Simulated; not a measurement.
# Magnetic state of MnS (Browneite) in F-43m, not its usual structure from several starts

Wanted: the moments of MnS (Browneite) in F-43m, not its usual structure and the energy of each order that was tried.

Method: PBEsol with U = 4 eV on Mn d; plane-wave spin-polarised DFT, collinear, default PAW files, self-consistent single point.

### Step 1. The structure

It takes space group F-43m (No. 216, cubic). Conventional cell: a = 5.600 Å, b = 5.600 Å, c = 5.600 Å, α = 90.00°, β = 90.00°, γ = 90.00°. Nearest to Mn lie 4 S at 2.42 Å. S has 4 Mn at 2.42 Å nearest. Farther neighbours and most contacts between anions are not listed.

### Step 2. Order 1, typed as ferro +

The first start has every moment pointing the same way.

The input, input.yaml:

```yaml
crystal:
  lattice:
    - [0.0, 2.8, 2.8]
    - [2.8, 0.0, 2.8]
    - [2.8, 2.8, 0.0]
  atoms:
    - { symbol: Mn, position: [0.0, 0.0, 0.0], spin: 4.5 }
    - { symbol: S, position: [0.25, 0.25, 0.25] }
magnetization:
  spin_polarized: true
kpoints:
  mp_grid: { grid: [8, 8, 8] }
hamiltonian:
  xc: pbesol
  hubbard: { sites: [{ species: Mn, l: d, u_eff: 4.0 }] }
scf:
  occupations: { method: fermi_dirac, width: 0.02 }
checkpoint:
  write: ground.run
  compress: false
  write_wavefunctions: false
  write_every: 100000
```

The run is started by

```console
dft run input.yaml --threads 2 --pin off --max-ram 5120MiB --backend cpu --events-out ev --progress --plain --runs-dir out
```

Numbers of over 12 decimals in the logs are rounded to 6 here.

Output:

```text
Mn: projections on atomic orbitals take those of the free atom [Ne] 3s2 3p6 3d5 4s2, of charge +0.00 (hamiltonian.pseudopotentials.projection_atoms); the dataset's partial waves leave at most 9.0e-7 of an orbital's norm unspanned inside its sphere
S: projections on atomic orbitals take those of the free atom [Ne] 3s2 3p4, of charge +0.00 (hamiltonian.pseudopotentials.projection_atoms); the dataset's partial waves leave at most 1.6e-7 of an orbital's norm unspanned inside its sphere
Engine: dft, aarch64-unknown-linux-gnu
Pseudopotentials: kind: paw
Pseudopotential: Mn, paw, valence charge 15, recommended cutoff 420 eV (normal), Mn.paw
Pseudopotential: S, paw, valence charge 6, recommended cutoff 420 eV (normal), S.paw
Functional definition: PBEsol
  exchange = pbesol_x
  correlation = pbesol_c
Crystal: 2 atoms, lattice volume = 43.904 Å³
Basis set: ecut = 420 eV, 869 PW (Γ)
Bands: 17, of which v1, the nominal top of the filled ones, is band 11 counted from 1 (10 counted from 0)
Symmetry: 24 space group operations
Space group: F-43m (ITA 216), of the structure as read, at distance tolerance 3.5e-5 Å
Magnetic group: BNS 216.74 (UNI 1576), of the structure as read, at distance tolerance 3.5e-5 Å
k-points: 29 of 512 (time reversal used)
Non-local potential: Mn, projectors of the file, l = 0: 3, l = 1: 2, l = 2: 3, l = 3: 1
Non-local potential: S, projectors of the file, l = 0: 2, l = 1: 2, l = 2: 2
PAW form: soft (Blöchl's): semilocal exchange-correlation on the pseudo side does not see the compensation charge
PAW frozen core: Mn, regenerated for the run's functional, and the local potential with it (the file was generated under x = pbe(κ = 0.804, μ = 0.219515), c = pbe(β = 0.066725))
PAW frozen core: S, regenerated for the run's functional, and the local potential with it (the file was generated under x = pbe(κ = 0.804, μ = 0.219515), c = pbe(β = 0.066725))
PAW one-centre angular grid: Mn, 590 points (default); XC on 64 Gauss nodes
PAW one-centre angular grid: S, 110 points (default); XC on 64 Gauss nodes
Initial density: superposition of atomic densities (chi_scale 0.1, normalization cell, long waves kept (reshape's long-wave potential 0.00 eV rms))
Starting moments: Σ|m| = 4.5 μB on 1 of 2 sites
Initial wavefunctions: pseudopotential atomic-orbital guess
Functional: x = pbesol(κ = 0.804, μ = 0.123457), c = pbesol(β = 0.046)
SCF iter   1: F=—  HF=-4753.674625 eV  |F-HF|=—  |Δ(HF+E_count)|=         —  Δρ=5.23e-2 (↑5.23e-2 ↓2.63e-2)  dr2=1.96e0  dr2_m=1.88e-1  M=5.000 μB ∫|m|=5.000 μB  β_m=1.00  ethr=3.10e-3  ⟨swp⟩=4.9  Hψ=4737  notcnv=0
preconditioner: auto → none  [insulator: Δε(μ)=0.791 eV  Ē_g=10.430 eV  σ=0.020 eV  W_gap=1.00  n_scr=14 (ndim 8)  ℏωp=20.2 eV  f_vac=0.000  D(μ)=0.00/eV (n_scr^D=0)  ε∞_Penn≈4.8]
SCF iter   2: F=—  HF=-4753.412804 eV  |F-HF|=—  |Δ(HF+E_count)|=   2.62e-1  Δρ=1.03e-2 (↑9.66e-3 ↓1.03e-2)  dr2=1.54e-1  dr2_m=8.07e-3  M=5.000 μB ∫|m|=5.000 μB  β_m=1.00  ethr=3.10e-3  ⟨swp⟩=2.8  Hψ=2343  notcnv=0  defer=88
SCF iter   3: F=—  HF=-4753.512482 eV  |F-HF|=—  |Δ(HF+E_count)|=   9.97e-2  Δρ=5.89e-3 (↑5.89e-3 ↓5.29e-3)  dr2=4.36e-2  dr2_m=6.37e-4  M=5.000 μB ∫|m|=5.000 μB  β_m=1.00  ethr=7.34e-4  ⟨swp⟩=2.5  Hψ=1535  notcnv=0  defer=88
SCF iter   4: F=—  HF=-4753.561502 eV  |F-HF|=—  |Δ(HF+E_count)|=   4.90e-2  Δρ=2.32e-3 (↑2.32e-3 ↓1.82e-3)  dr2=4.29e-3  dr2_m=1.08e-4  M=5.000 μB ∫|m|=5.000 μB  β_m=0.30  ethr=2.08e-4  ⟨swp⟩=2.2  Hψ=1432  notcnv=0  defer=88
Mixer restart at iter 4: flushing history
spin-set hold released at iteration 4 (site moments contracting): the magnetisation degrees of freedom join the quasi-Newton model from the next iteration; the mixer history was flushed
SCF iter   5: F=—  HF=-4753.585332 eV  |F-HF|=—  |Δ(HF+E_count)|=   2.38e-2  Δρ=1.54e-3 (↑1.54e-3 ↓1.19e-3)  dr2=1.67e-3  dr2_m=7.59e-5  M=5.000 μB ∫|m|=5.000 μB  β_m=0.64  ethr=2.04e-5  ⟨swp⟩=2.4  Hψ=1315  notcnv=0  defer=88
SCF iter   6: F=—  HF=-4753.609284 eV  |F-HF|=—  |Δ(HF+E_count)|=   2.40e-2  Δρ=7.94e-4 (↑7.94e-4 ↓4.90e-4)  dr2=8.88e-4  dr2_m=1.21e-5  M=5.000 μB ∫|m|=5.000 μB  β_m=0.53  ethr=7.94e-6  ⟨swp⟩=2.0  Hψ=1796  notcnv=0  defer=88
SCF iter   7: F=—  HF=-4753.609013 eV  |F-HF|=—  |Δ(HF+E_count)|=   2.71e-4  Δρ=2.28e-4 (↑2.28e-4 ↓1.45e-4)  dr2=3.21e-5  dr2_m=6.10e-6  M=5.000 μB ∫|m|=5.000 μB  β_m=0.48  ethr=4.23e-6  ⟨swp⟩=2.4  Hψ=1589  notcnv=0  defer=88
SCF iter   8: F=—  HF=-4753.609008 eV  |F-HF|=—  |Δ(HF+E_count)|=   4.36e-6  Δρ=6.82e-5 (↑6.82e-5 ↓6.61e-5)  dr2=9.00e-7  dr2_m=1.54e-6  M=5.000 μB ∫|m|=5.000 μB  β_m=0.67  ethr=1.53e-7  ⟨swp⟩=1.9  Hψ=1361  notcnv=0  defer=88
SCF iter   9: F=—  HF=-4753.609010 eV  |F-HF|=—  |Δ(HF+E_count)|=   2.11e-6  Δρ=2.53e-5 (↑2.53e-5 ↓1.48e-5)  dr2=1.11e-7  dr2_m=1.33e-7  M=5.000 μB ∫|m|=5.000 μB  β_m=0.72  ethr=4.29e-9  ⟨swp⟩=2.4  Hψ=1369  notcnv=0  defer=88
SCF iter  10: F=-4753.609011 eV  HF=-4753.609011 eV  |F-HF|=7.35e-9  |Δ(HF+E_count)|=   1.57e-7  Δρ=3.80e-6 (↑3.64e-6 ↓3.80e-6)  dr2=3.07e-10  dr2_m=5.43e-9  M=5.000 μB ∫|m|=5.000 μB  ethr=4.76e-10  ⟨swp⟩=3.0  Hψ=1969  notcnv=0
SCF 1 converged in 10 iterations: F = -4753.609011 eV  dr2 = 3.07e-10
  greatest PAW one-centre occupation: 1.003 electrons in one spin orbital (limit 2), on the Mn atom at site 0 (counted from 0), in its partial waves of l = 1
SCF converged after 10 iterations
Magnetization: 5.0000 μB (13.0000 up, 8.0000 down)
Absolute magnetization: 5.0000 μB (∫|ρ↑−ρ↓|, with the PAW one-centre terms)
Spin contamination: 0.0137 ħ² per cell (⟨S²⟩ above its minimum at these occupations)
Per-site moments (μB) at R_I (Å): [(4.341825, 1.000259), (0.047979, 1.000259)]
Free energy (F): -4753.609011 eV
Harris-Foulkes:  -4753.609011 eV  (|F-HF|=7.35e-9)
Internal energy: -4753.609011 eV  (E = F + TS)
E sigma→0 (E₀):  -4753.609011 eV
Fermi energy:    7.674010 eV
--- Per-component energies (eV) ---
  E_band       = -369.942108
  E_kinetic    = 404.233378
  E_local      = -2792.582650  (includes V_loc(G=0)·N_el)
  E_nonlocal   = 281.881193
  E_hartree    = 1142.223716
  E_xc         = -205.892032
  E_vxc        = -228.315567  (∫ρ·V_xc dr)
  E_hubbard    = 0.562258  (on-site DFT+U / exact-exchange correction)
  E_vhub       = -9.351384  (the Hubbard potential's part of the band-sum identity)
  E_paw        = -1860.169302  (= ΣΔE_a)
  E_vpaw       = -310.254585  (= ΣTr[D̂ρ^β])
  E_aug_tail   = -0.000008  (compensation charges beyond the density's cutoff)
  E_ewald      = -1724.097164
  E_core_change = 0.231600  (= ΣΔE_core)
  E_smearing   = -0.000000  (= −TS)
  E_closure    = -0.000000  (closes the sum)
  Σ components = -4753.609011   (vs F -4753.609011, Δ=0.00e0)
Occupation matrices written to <dir>
```

Wall time 4 s (2 threads of Arm Neoverse V1, shared host); peak memory 0.32 GiB; 6.8 s of CPU time.

The column dr2 measures how far the density is from self-consistency, as an energy; F and HF (Harris–Foulkes) agree once it is small.

Site moment by atom:

```csv
atom,site moment (μB)
Mn1,4.34
S2,0.05
```

The run ends ferromagnetic, with moments up to 4.34 μB.

### Step 3. Start 2: antiferro q=(0,1/2,1/2) +−

Wavevectors q are in fractions of the reciprocal vectors of the first cell as typed.

Now an order with opposed moments, at the same cutoff and smearing.

The shells start from the occupation matrices of the lowest run so far, in the hope that the orders share one orbital state.

This order needs a doubled cell of 4 atoms.

The input, input.yaml:

```yaml
crystal:
  lattice:
    - [0.0, 2.8, 2.8]
    - [5.6, 0.0, 5.6]
    - [5.6, 2.8, 2.8]
  atoms:
    - { symbol: Mn, position: [0.0, 0.0, 0.0], spin: 4.5 }
    - { symbol: Mn, position: [0.0, 0.5, 0.0], spin: -4.5 }
    - { symbol: S, position: [0.25, 0.0, 0.25] }
    - { symbol: S, position: [0.25, 0.5, 0.25] }
magnetization:
  spin_polarized: true
kpoints:
  mp_grid: { grid: [8, 4, 8] }
hamiltonian:
  xc: pbesol
  hubbard:
    occupation_matrices:
      a0_more:
        matrix:
          - [0.9961, 0.0, 0.0, 0.0, 0.0]
          - [0.0, 0.9925, 0.0, 0.0, 0.0]
          - [0.0, 0.0, 0.9925, 0.0, 0.0]
          - [0.0, 0.0, 0.0, 0.9961, 0.0]
          - [0.0, 0.0, 0.0, 0.0, 0.9925]
      a0_less:
        matrix:
          - [0.0244, 0.0, 0.0, 0.0, 0.0]
          - [0.0, 0.0731, 0.0, 0.0, 0.0]
          - [0.0, 0.0, 0.0731, 0.0, 0.0]
          - [0.0, 0.0, 0.0, 0.0244, 0.0]
          - [0.0, 0.0, 0.0, 0.0, 0.0731]
    sites:
      - { site: 0, l: d, u_eff: 4.0, starting_ns: [{ spin: up, occupation_matrix: a0_more }, { spin: down, occupation_matrix: a0_less }] }
      - { site: 1, l: d, u_eff: 4.0, starting_ns: [{ spin: up, occupation_matrix: a0_less }, { spin: down, occupation_matrix: a0_more }] }
scf:
  occupations: { method: fermi_dirac, width: 0.02 }
  lower_state_search: "off"
checkpoint:
  write: ground.run
  compress: false
  write_wavefunctions: false
  write_every: 100000
```

Output:

```text
[...]
Crystal: 4 atoms, lattice volume = 87.808 Å³
Basis set: ecut = 420 eV, 1715 PW (Γ)
Bands: 31, of which v1, the nominal top of the filled ones, is band 21 counted from 1 (20 counted from 0)
Symmetry: 8 space group operations
[...]
k-points: 39 of 256 (time reversal used)
[...]
Starting moments: Σ|m| = 9 μB on 2 of 4 sites
Starting magnetic order: antiferromagnet; a translation exchanges its spin sublattices: spin-degenerate at every k-point
[...]
SCF iter   1: F=—  HF=-9507.732067 eV  |F-HF|=—  |Δ(HF+E_count)|=         —  Δρ=4.14e-2 (↑4.14e-2 ↓4.14e-2)  dr2=4.63e0  dr2_m=2.31e-1  M=0.000 μB ∫|m|=9.209 μB  β_m=1.00  ethr=3.10e-3  ⟨swp⟩=5.6  Hψ=4805  notcnv=0
[...]
spin=Collinear: Resta preconditioning applied to the charge; magnetization (m = ρ↑ − ρ↓) channel mixes plain (no charge-response kernel on spin).
SCF iter   2: F=—  HF=-9507.314613 eV  |F-HF|=—  |Δ(HF+E_count)|=   4.17e-1  Δρ=1.58e-2 (↑1.58e-2 ↓1.58e-2)  dr2=8.06e-1  dr2_m=4.51e-2  M=0.000 μB ∫|m|=9.480 μB  β_m=1.00  ethr=3.10e-3  ⟨swp⟩=3.0  Hψ=2677  notcnv=0  defer=143
[...]
SCF iter  14: F=-9507.418909 eV  HF=-9507.418909 eV  |F-HF|=2.78e-8  |Δ(HF+E_count)|=   8.12e-9  Δρ=3.30e-6 (↑3.30e-6 ↓3.30e-6)  dr2=2.63e-8  dr2_m=1.29e-9  M=0.000 μB ∫|m|=9.631 μB  ethr=1.88e-11  ⟨swp⟩=1.0  Hψ=3257  notcnv=0
SCF 1 converged in 14 iterations: F = -9507.418909 eV  dr2 = 2.63e-8
[...]
SCF converged after 14 iterations
an eigenvalue changed by more than its tolerance at an iteration that met the thresholds in force, so the SCF went on 2 times, its first undamped step at iteration 13: the last check found none over its tolerance
Magnetization: 0.0000 μB (21.0000 up, 21.0000 down)
Absolute magnetization: 9.6301 μB (∫|ρ↑−ρ↓|, with the PAW one-centre terms)
[...]
Per-site moments (μB) at R_I (Å): [(4.269180, 1.000259), (-4.269180, 1.000259), (-2.2927893134779553e-16, 1.000259), (5.431577151766989e-16, 1.000259)]
Free energy (F): -9507.418909 eV
[...]
Internal energy: -9507.418909 eV  (E = F + TS)
E sigma→0 (E₀):  -9507.418909 eV
Fermi energy:    7.314713 eV
[...]
--- Specified on-site occupations, and those of the state reported ---
  electrons in the specified blocks: 10.4756 specified, 10.5571 found
  site 0 (l=d) ↓: largest change of an orbital's occupation 0.0171; electrons 0.2681 specified, 0.3183 found; spectral distance 0.0243
  site 1 (l=d) ↑: largest change of an orbital's occupation 0.0171; electrons 0.2681 specified, 0.3183 found; spectral distance 0.0243
[...]
Occupation matrices written to <dir>
```

It took 11 s on 2 threads; peak memory 0.45 GiB; 20 s of CPU time.

Site moment by atom:

```csv
atom,site moment (μB)
Mn1,4.27
Mn2,-4.27
S3,0.00
S4,0.00
```

The run ends antiferromagnetic, with moments up to 4.27 μB, 50.2 meV an atom below the first run in free energy.

### Step 4. Start 3: antiferro q=(0,0,1/2) +−

The density is converged from the given moments; the state reached depends on that start.

The shells start from the occupation matrices of the lowest run so far, in the hope that the orders share one orbital state.

The cell is doubled to 4 atoms to hold this order.

This run holds the same structure in another cell (b 7.920 → 3.960 Å, c 6.859 → 7.920 Å, α 30.0 → 60.0°, β 54.7 → 60.0°).

The input, input.yaml:

```yaml
crystal:
  lattice:
    - [0.0, 2.8, 2.8]
    - [2.8, 0.0, 2.8]
    - [5.6, 5.6, 0.0]
  atoms:
    - { symbol: Mn, position: [0.0, 0.0, 0.0], spin: 4.5 }
    - { symbol: Mn, position: [0.0, 0.0, 0.5], spin: -4.5 }
    - { symbol: S, position: [0.25, 0.25, 0.125] }
    - { symbol: S, position: [0.25, 0.25, 0.625] }
magnetization:
  spin_polarized: true
kpoints:
  mp_grid: { grid: [8, 8, 4] }
hamiltonian:
  xc: pbesol
  hubbard:
    occupation_matrices:
      a0_more:
        matrix:
          - [0.9955, 0.0, 0.0, -0.0001, 0.0]
          - [0.0, 0.9902, 0.0, 0.0, 0.0]
          - [0.0, 0.0, 0.9887, 0.0, 0.0]
          - [-0.0001, 0.0, 0.0, 0.9956, 0.0]
          - [0.0, 0.0, 0.0, 0.0, 0.9902]
      a0_less:
        matrix:
          - [0.0317, 0.0, 0.0, 0.0017, 0.0]
          - [0.0, 0.0833, 0.0, 0.0, 0.0]
          - [0.0, 0.0, 0.0902, 0.0, 0.0]
          - [0.0017, 0.0, 0.0, 0.0297, 0.0]
          - [0.0, 0.0, 0.0, 0.0, 0.0833]
    sites:
      - { site: 0, l: d, u_eff: 4.0, starting_ns: [{ spin: up, occupation_matrix: a0_more }, { spin: down, occupation_matrix: a0_less }] }
      - { site: 1, l: d, u_eff: 4.0, starting_ns: [{ spin: up, occupation_matrix: a0_less }, { spin: down, occupation_matrix: a0_more }] }
scf:
  occupations: { method: fermi_dirac, width: 0.02 }
  lower_state_search: "off"
checkpoint:
  write: ground.run
  compress: false
  write_wavefunctions: false
  write_every: 100000
```

Output:

```text
[...]
Free energy (F): -9507.372580 eV
[...]
Internal energy: -9507.372580 eV  (E = F + TS)
E sigma→0 (E₀):  -9507.372580 eV
Fermi energy:    7.574341 eV
[...]
--- Specified on-site occupations, and those of the state reported ---
  electrons in the specified blocks: 10.5568 specified, 10.5385 found
[...]
Occupation matrices written to <dir>
[key lines of the parts left out:]
SCF converged after 12 iterations
Magnetization: 0.0000 μB (21.0000 up, 21.0000 down)
```

Elapsed: 25 s, on 2 threads; peak memory 0.72 GiB.

Site moment by atom:

```csv
atom,site moment (μB)
Mn1,4.29
Mn2,-4.29
S3,0.02
S4,-0.02
```

The run ends antiferromagnetic, with moments up to 4.29 μB, 38.6 meV an atom below the first run in free energy.

### Step 5. Order 4, typed as ferro +

A self-consistent run from these starting moments shows which magnetic state they lead to.

The same order again, its shells started from the orbital state of the lowest run.

input.yaml: that of step 4 with these lines changed.

```diff
@@ -4,8 +4,6 @@
     - [2.8, 0.0, 2.8]
-    - [5.6, 5.6, 0.0]
+    - [2.8, 2.8, 0.0]
   atoms:
     - { symbol: Mn, position: [0.0, 0.0, 0.0], spin: 4.5 }
-    - { symbol: Mn, position: [0.0, 0.0, 0.5], spin: -4.5 }
-    - { symbol: S, position: [0.25, 0.25, 0.125] }
-    - { symbol: S, position: [0.25, 0.25, 0.625] }
+    - { symbol: S, position: [0.25, 0.25, 0.25] }
 magnetization:
@@ -13,3 +11,3 @@
 kpoints:
-  mp_grid: { grid: [8, 8, 4] }
+  mp_grid: { grid: [8, 8, 8] }
 hamiltonian:
@@ -34,3 +32,2 @@
       - { site: 0, l: d, u_eff: 4.0, starting_ns: [{ spin: up, occupation_matrix: a0_more }, { spin: down, occupation_matrix: a0_less }] }
-      - { site: 1, l: d, u_eff: 4.0, starting_ns: [{ spin: up, occupation_matrix: a0_less }, { spin: down, occupation_matrix: a0_more }] }
 scf:
```

Output:

```text
[...]
Crystal: 2 atoms, lattice volume = 43.904 Å³
Basis set: ecut = 420 eV, 869 PW (Γ)
Bands: 17, of which v1, the nominal top of the filled ones, is band 11 counted from 1 (10 counted from 0)
Symmetry: 4 space group operations
k-points: 95 of 512 (time reversal used)
[...]
Starting moments: Σ|m| = 4.5 μB on 1 of 2 sites
[...]
Per-site moments (μB) at R_I (Å): [(4.341832, 1.000259), (0.047950, 1.000259)]
Free energy (F): -4753.609011 eV
[...]
Internal energy: -4753.609011 eV  (E = F + TS)
E sigma→0 (E₀):  -4753.609011 eV
Fermi energy:    7.674022 eV
[...]
--- Specified on-site occupations, and those of the state reported ---
  electrons in the specified blocks: 5.2784 specified, 5.2379 found
[...]
Occupation matrices written to <dir>
[key lines of the parts left out:]
SCF converged after 11 iterations
Magnetization: 5.0000 μB (13.0000 up, 8.0000 down)
```

The job ended after 11 s (2 threads; peak memory 0.43 GiB).

The run ends ferromagnetic, with moments up to 4.34 μB.

It ends on the same state as the earlier run of this order.

### Step 6. Energies of the orders

Lowest of the starts tried; no proof of the ground state. Ranking, by row:

```csv
typed order,final state,order kept,energy over the lowest (meV an atom),energy (meV a magnetic atom),largest moment (μB),net moment (μB a cell),atoms
"antiferro q=(0,1/2,1/2) +-",antiferromagnetic,yes,0,0,4.269,0,4
"antiferro q=(0,0,1/2) +-",antiferromagnetic,yes,11.58,23.16,4.286,0,4
ferro +,ferromagnetic,yes,50.22,100.4,4.342,5,2
```

### Step 7. Check by the couplings

Couplings from a run on the lowest state (constrained moments), the nearest shells, then any above a tenth of the largest J:

```csv
pair,distance (Å),mean J (meV),range within the shell (meV)
Mn–Mn,3.96,-5.82,0.20
Mn–Mn,5.60,-0.0849,0.053
Mn–Mn,6.86,0.0342,0
Mn–Mn,7.92,0.0139,0.018
Mn–Mn,8.85,-8.9e-4,0
Mn–Mn,9.70,5.3e-4,0
Mn–Mn,10.48,-2.1e-4,0
```

With E = −Σ J e·e over ordered pairs, summed pair by pair out to 11.20 Å, the orders cost (meV a magnetic atom):

```csv
typed order,self-consistent,from the couplings
"antiferro q=(0,1/2,1/2) +-",0.0,0.0
"antiferro q=(0,0,1/2) +-",23.2,21.0
ferro +,100.4,91.1
```

### Step 8. Outcome

```
lowest state found                : antiferromagnetic (typed antiferro q=(0,1/2,1/2) +−)
largest site moment in that state : 4.27 μB
net moment a cell in that state   : 0 μB
next state                        : antiferromagnetic, 23.2 meV a magnetic atom higher
```

**Reading.** Of the runs that finished, the antiferromagnetic state from the start «antiferro q=(0,1/2,1/2) +−» lies lowest, with moments up to 4.27 μB, 23 meV a magnetic atom below the next, another antiferromagnetic state. The moments on Mn change by no more than 2 % between the orders, so they keep their size. A coupling run on the lowest state with moments reads a negative rotation (-4.3 meV a cell at q = (-0.50, -0.50, 0.00) of its cell, a point of a coarse mesh), so another order, collinear or not, may lie lower; for orders in the ranking the self-consistent energies outweigh this reading. The couplings rank the orders as the self-consistent runs do; the largest miss is 9.34 meV, on an order at 100 meV.

Caveats: Only 3 distinct collinear end states were compared; further patterns, canted and longer-period orders are not in the ranking. The cell is a database entry; whether it is the phase that this substance takes at low temperature was not checked, so the results belong to this structure alone. The program's own search for lower states was off in the run that this rests on.

[Logs and program files are shortened in this print: banners, set-up blocks, solver, clock and traceback lines can be left out without a mark of their own.]

[Logs are printed without paths, hosts, clocks, repeated set-up lines and the standing remarks that a program may print on its own settings, such as how far it seeks lower states.]

[Hosts, paths, dates, database ids (printed as entryN), source tags and the programs' standing remarks are cut or masked in the printed files.]

[Where a cell is said to come from a database of computed structures, the database is the Materials Project.]
